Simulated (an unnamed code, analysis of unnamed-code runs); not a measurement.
# V_Mg in MgS (Fm-3m), charge 0, part 2 of 2

How does the lattice of MgS (Fm-3m) respond to V_Mg at charge 0, and which states lie at the filling edge? The model is a cell of 54 host atoms with 1 Mg taken out.

unnamed code; plane-wave PAW DFT, PBEsol; relaxation and single points of a defect supercell.

So far: The starting structure; Relaxation, PBEsol.

### 3. Single point on the relaxed structure

Level of this step: plane-wave PAW DFT, PBEsol; single point of a neutral defect supercell on the structure relaxed with PBEsol (unnamed code).

Defect states can disperse in a cell of this size, so the energy is taken again at a 2×2×2 shifted mesh, on the relaxed structure. This run also reports how far each state near the gap is spread.

The sampling is now a 2×2×2 shifted mesh.

q0.point/input.yaml reads:

```yaml
crystal:
  checkpoint: "../q0.relax_smeared.run"
  host: checkpoint
basis:
  ecutwfc: 420
  xc_grid: 2
hamiltonian:
  xc: pbesol
kpoints:
  mp_grid: { grid: [2, 2, 2], shift: [0.5, 0.5, 0.5] }
scf:
  occupations: { method: fermi_dirac, width: 0.01 }
  max_iter: 100
output:
  forces: true
  eigenvalues: true
  charged_corrections:
    epsilon: 5.53
    static_epsilon: 14.81
    defect_position: [0.666667, 0.666667, 0.333333]
  eigenstates: { localisation: true }
  populations: true
  band_densities: [{ bands: [v1, v1] }, { bands: [c1, c1] }]
  write_density: true
  write_potential: true
  volumetric_format: npy
  elf: true
checkpoint:
  read: "../q0.relax_smeared.run"
  write: "../q0.point.run"
  compress: false
  write_wavefunctions: false
  write_every: 100000
```

Launch:

```
$ dft run input.yaml --threads 4 --pin off --max-ram 7536MiB --backend cpu --events-out ev --progress --plain --runs-dir out
```

Numbers of over 12 decimals in the logs are rounded to 6 here.

The log of the run:

```text
[...]
crystal.checkpoint: the structure is that of <dir>, a `relax` run, at its step 4: its result, under pbesol at a charge of 0 e; 53 atoms read, 0 with a starting moment; crystal.structure_sha256 for this input is
[...]
Crystal: 53 atoms, lattice volume = 939.229 Å³
Basis set: ecut = 420 eV, 18197 PW (Γ), exchange–correlation on 150×150×150 points (8 copies of the dense FFT grid, shifted against one another)
Bands: 264, of which v1, the nominal top of the filled ones, is band 211 counted from 1 (210 counted from 0)
Symmetry: 1 space group operations
[...]
k-points: 4 of 8 (time reversal used)
[...]
Stability of the state it starts from, as read at its close in the unpolarized treatment: not read negative (Ritz values of 1 − χ₀K, real part plus size of imaginary part, from 1.1 to 1.6, by its mixing steps under no symmetry)
[...]
iter 1 solved again at ethr=8.65e-5 eV; its pass at ethr=3.10e-3 eV (dr2=3.65e-1 eV) is discarded
[...]
SCF iter   6: F=-73680.253129 eV  HF=-73680.253129 eV  |F-HF|=1.37e-7  |Δ(HF+E_count)|=   1.15e-6  Δρ=2.62e-6  dr2=9.07e-8  ethr=2.37e-11  ⟨swp⟩=24.5  Hψ=9626  notcnv=0
SCF 1 converged in 6 iterations: F = -73680.253129 eV  dr2 = 9.07e-8
[...]
SCF converged after 6 iterations
Free energy (F): -73680.253129 eV
[...]
Internal energy: -73680.243300 eV  (E = F + TS)
E sigma→0 (E₀):  -73680.248214 eV
Entropy (-TS):   -0.009829 eV (-0.185 meV/atom)
Fermi energy:    6.164241 eV
[...]
--- Forces (eV/Å), atoms counted from 1 ---
  atom   1  Mg     0.03048583     0.02972643     0.07311198
  atom   2  S     -0.01976405    -0.02001804     0.00959785
  [... 25 atoms left out ...]
  atom  28  S      0.02477708     0.02432788     0.21161176
  [... 3 atoms left out ...]
  atom  32  S      0.02445099     0.21136497     0.02450268
  atom  33  Mg     0.01059053    -0.01594089    -0.01546267
  atom  34  S     -0.21071480    -0.02467692    -0.02510347
  [... 2 atoms left out ...]
  atom  37  Mg     0.00017656     0.02547513    -0.02617448
  [... 6 atoms left out ...]
  atom  44  S      0.21044230     0.02470427     0.02559384
  atom  45  Mg    -0.01588774     0.01093219    -0.01509536
  atom  46  S     -0.02499872    -0.21266821    -0.02479573
  [... 2 atoms left out ...]
  atom  49  Mg    -0.01545024    -0.01570457     0.01060311
  atom  50  S     -0.02522835    -0.02460481    -0.21123867
  [... 3 atoms left out ...]
  max |Σ_I F_I| component: 4.43e-7 eV/Å
--- Band table (eV) ---
[...]
[... further k-points left out ...]
--- Löwdin populations: 53 sites ---
  site symbol       q [e]
     0     Mg      8.5689
     1      S      7.2405
  [... 25 atoms left out ...]
    27      S      7.1829
  [... 3 atoms left out ...]
    31      S      7.1827
    32     Mg      8.5599
    33      S      7.1829
  [... 2 atoms left out ...]
    36     Mg      8.5599
  [... 6 atoms left out ...]
    43      S      7.1827
    44     Mg      8.5599
    45      S      7.1829
  [... 2 atoms left out ...]
    48     Mg      8.5599
    49      S      7.1828
  [... 3 atoms left out ...]
  spilling = 0.009579 (of n_electrons = 422.000000)
--- Band densities, each state counted as filled ---
  window                                       electrons  max residual (eV)  cut levels
  bands: [v1, v1]                               2.000000             3.0e-7           1
  bands: [c1, c1]                               2.000000             3.0e-7           1
```

The job ended after 68 s (4 threads of Arm Neoverse V2, shared host; peak memory 4.4 GiB; 4.1 min of CPU time).

Under PBEsol at a 2×2×2 shifted mesh the largest force component on this structure is 0.21 eV/Å, so it isn't at rest in these settings.

From eigenstates.tsv, first k-point; energies on the run's zero. The participation number counts the atoms that a state is spread over, of 53; bands count from 0.

```csv
spin,band,energy (eV),occupation,participation,largest share on,share
both,204,5.749,2.00,28.7,S10,0.05
both,205,5.796,2.00,23.1,S28,0.07
both,206,5.838,2.00,24.9,S6,0.08
both,207,5.838,2.00,24.9,S6,0.09
both,208,6.037,2.00,15.0,S50,0.12
both,209,6.037,2.00,14.9,S34,0.15
both,210,6.217,0.01,29.0,S28,0.07
both,211,6.218,0.01,28.9,S32,0.06
both,212,9.847,0.00,40.3,Mg41,0.05
both,213,9.847,0.00,40.3,Mg17,0.04
both,214,9.886,0.00,29.6,Mg5,0.09
```

Löwdin populations of the atoms near the centre, and their excess over far atoms of the same element, which can also hold differences between inequivalent host sites (the log counts sites from 0):

```csv
atom,distance from the centre (Å),electrons,excess
S32,2.69,7.183,-0.064
S44,2.69,7.183,-0.064
S28,2.69,7.183,-0.064
S34,2.70,7.183,-0.064
S50,2.70,7.183,-0.064
S46,2.70,7.183,-0.064
Mg33,3.60,8.560,-0.004
Mg49,3.60,8.560,-0.004
```

ELF in the ac plane at fractional y = 0.667, through the centre, with atoms of Mg within 0.45 Å of it. It is the smooth field of the valence electrons, not physical close to the nuclei.

Ten even steps from '_' (0.00) to '@' (0.40), each cell a mean:
```
%%@@==..--====--..**%%@@%%..::====--..--%%@@@@::..--====::::%%
--==....==######==..--++==__--**####++::..----....++####**--..
::::::::--**%%@@##==::....::--++%%@@%%++::::::::::==##@@%%**--
--==**++----++####==----++**==--==####++----++**++--==**##**--
--==##%%##==--====------**%%##++----====----++%%%%**==--====--
..--**@@%%**==........::++%%%%##==::........==##@@%%**::......
**::::++**++==..--%%##--..==++++==..::####==..==****++::..##@@
##%%::::------..==@@##%%++..------..--@@##%%**..::----::..##%%
%%@@++..--====--..**%%%%@@..::====--..++%%%%@@::..--====::::%%
==++::..==####**==..--**++..::**####++::--****....++####**--..
::....::--**%%@@##==::......::==##%%##==::......::==**%%%%**--
--==**++==--++####==--==++++--::--++++--::::==**++--==**##**--
--++##@@##==--====----==**%%**--....::......==##%%**==--====--
..--##@@@@##==........::++%%##++::__________::++##%%**::......
++::--++**++==..--@@%%==..==++==::..__________..--==++..::%%%%
####..::------..--@@**%%++..::::..______________....::..::%%##
%%@@==..--====--..++%%@@@@..::--::..______________..::--..--%%
==++::..==######++..::++==..::****++--..________..::++****::..
......::--**%%@@##==::......--++##%%**::..__......::++%%%%**--
--==++++----++%%##==----++++==--++####==::..::--::::::++##**==
--==##%%**==--====----==**%%##++----==--::::==**##++----------
..--**%%%%**--........::++%%%%##==....::....--##%%%%++::..::::
##::::++**++--..++@@##--..==++++==..--@@%%**..--++**++::::%%@@
##%%::::----::..++@@**%%==..------..::@@######..::----::..%%##
```
Columns run along a (11.0 Å), rows up along c (11.0 Å). Atoms in or near the plane, at fractional coordinates: Mg at (0.99, 0.01), Mg at (0.99, 0.33), Mg at (0.00, 0.67), Mg at (0.33, 0.00), Mg at (0.34, 0.33), Mg at (0.34, 0.66), Mg at (0.67, 0.01), Mg at (0.67, 0.66).

Valence density in the ac plane at fractional y = 0.667, through the centre, with atoms of Mg within 0.45 Å of it. It is the smooth field of the valence electrons, not physical close to the nuclei.

Ten steps, logarithmic in the rise over the least value, from '_' (0 e/Å³) to '@' (22 e/Å³), each cell a mean:
```
%%##--__________..++%%%%++..__________--##%%**::__________::**
::::..____________..::==::..____________..--::..____________..
______________________________________________________________
______________________________________________________________
______________________________________________________________
__________________..__________________..__________________....
++::____________::++++--____________::++++--____________..==**
@@##::__________::%%@@%%==__________::##@@@@==..________..++@@
@@##--__________..++%%@@**..__________==%%@@**::__________::**
----::____________..--++--..____________--++==..____________..
______________________________________________________________
______________________________________________________________
______________________________________________________________
__________________....____________________________________....
++..____________::****==..______________________________..++**
@@**..__________::##@@%%==______________________________..**@@
@@##--____________==%%%%**..______________________________--##
----..______________::----..________________________________..
______________________________________________________________
______________________________________________________________
______________________________________________________________
________________......______________......________________....
++::____________--****--____________::**##++..__________..++##
@@**..__________--%%@@%%--__________..##@@@@++..________..**@@
```
Columns run along a (11.0 Å), rows up along c (11.0 Å). Atoms in or near the plane, at fractional coordinates: Mg at (0.99, 0.01), Mg at (0.99, 0.33), Mg at (0.00, 0.67), Mg at (0.33, 0.00), Mg at (0.34, 0.33), Mg at (0.34, 0.66), Mg at (0.67, 0.01), Mg at (0.67, 0.66).

Electrostatic potential energy in the ac plane at fractional y = 0.667, through the centre, with atoms of Mg within 0.45 Å of it. With pseudopotentials it is smooth inside the atoms' cores, unlike the true potential.

Values in eV, 13 rows by 16 columns, each cell a mean:
```
-32  -4   8   9  -1 -34 -19   6  10   6 -19 -28   2   9   8 -10
  6   6   9  10   9   7   5   8  10  10   9   6   7  10  10   9
  9  10  10   9   7   8  10  10   9   7   8  10  10  10   7   6
-16   6  10   6 -13 -24   2   9   8  -6 -27  -3   9   9   1 -28
-52  -7   9   8  -9 -53 -27   6   9  -1 -45 -40   3   9   6 -26
 -1   2   8  10   8   0  -3   6  10  10   3  -4   4   9  10   7
  9   9  10   9   8   9   9  10  12  12  12  10  10  10   9   9
  0   9  10   6  -6  -8   6  11  12  13  13  12  11   9   1 -12
-47   0   9   8 -16 -59 -21   8  12  13  13  13  12  11   2 -44
-17  -1   8  10   6 -11 -11   5  10  12  13  13  13  12   9   0
  8   8  10  10  10   9   8   9  10  10  11  12  12  11  10   9
  6  10  10   7   1   4   9  10   8   2   0   8  11  10   4  -1
-35   3  10   6 -24 -47  -7   9   8  -8 -51 -24   6   9  -1 -45
```
Columns run along a (11.0 Å; values clipped at the 3rd and 97th percentile), rows up along c (11.0 Å). Atoms in or near the plane, at fractional coordinates: Mg at (0.99, 0.01), Mg at (0.99, 0.33), Mg at (0.00, 0.67), Mg at (0.33, 0.00), Mg at (0.34, 0.33), Mg at (0.34, 0.66), Mg at (0.67, 0.01), Mg at (0.67, 0.66).

From the caveats of place-levels on the PBEsol run of this state at a 2×2×2 shifted mesh, each cut to its opening words:

- charge 0: its alignment with the host at atomic sites is doubtful: the cell is too small to show whether the defect's potential has decayed: take a larger one

### 4. Summary of results

```
charge                                                                 : 0
total moment                                                           : none, the run has no spin polarisation
energy gained in the first finished relaxation of this state as set up : 0.56 eV, from the randomly displaced start
largest displacement from the ideal sites                              : 0.11 Å
atoms nearest to the centre                                            : S 2.69, S 2.69, S 2.69, S 2.70, S 2.70, S 2.70 Å
states at the filling edge                                             : filled in part
```

In words: At charge 0 the cell relaxes by 0.56 eV from its start (a figure that depends in part on that start) in its first finished relaxation; after the last one (PBEsol) atoms stand up to 0.11 Å from the ideal sites. place-levels (PBEsol) holds charge 0 at 0 μB (lowest) and 2 μB (0.07 eV over the lowest), and puts (0/−1) at 0.15 eV above the valence top, with a gap of 2.73 eV. The energy fell by 0.560 eV from the randomly displaced start; against the sites as typed, S46 ends farthest off, by 0.11 Å, once the mean shift is taken out. Under PBEsol at a 2×2×2 shifted mesh, some levels at the filling edge are filled in part, under a smearing of 0.01 eV. Keep in mind: PBEsol makes the gap too small and tends to spread out bound carriers; force components of up to 0.21 eV/Å remain in a run at the final settings.

[Logs are printed without paths, hosts, clocks, repeated set-up lines and the standing remarks that a program may print on its own settings, such as how far it seeks lower states.]

[Hosts, paths, dates, database ids (printed as entryN), source tags and the programs' standing remarks are cut or masked in the printed files.]

[A defect's name tells the site on which it was built; relaxed atoms can leave that site.]

[For some hosts the program warned that the k-mesh of the response run may be too coarse for force constants and the static dielectric constant; such warnings are not shown here.]
